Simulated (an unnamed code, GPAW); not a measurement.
# From spin parameters to the magnetic ion

A crystal has the composition CsMS2, where M is a 3d element. A calculation (PBE+U, spin-orbit coupling in second variation, the unnamed code) gives:

```
S                                : 5/2
g, averaged over the cell's ions : 2.0233, 2.0277, 2.0298
D, with anisotropic exchange     : -0.602 cm⁻¹ (-18 GHz)
E                                : -0.189 cm⁻¹ (-5.65 GHz)
moment in its sphere             : 3.55 μB
```

**Question.** Which ion is it, and why?

The crystal is CsFeS2, space group Immm. The spin sits on Fe, with 4 S at 2.18 to 2.28 Å round it. With the usual charges of the other elements M must be +3. The high-spin ion of that charge with S = 5/2 in this row is Fe³⁺ high-spin d⁵. Low-spin ions are left aside. The shift from the free-electron value is small, as for a half-filled shell without orbital momentum.

Measured cost: 77 s on 4 threads of Arm Neoverse V1, shared host (unnamed code, SCF and magnetic anisotropy, PBE+U, spin-polarised, CsFeS2, 8 atoms, k-mesh 4×4×4, cutoff 420 eV).

[Logs are printed without paths, hosts, clocks, repeated set-up lines and the standing remarks that a program may print on its own settings, such as how far it seeks lower states.]

[Hosts, paths, dates, database ids (printed as entryN), source tags and the programs' standing remarks are cut or masked in the printed files.]
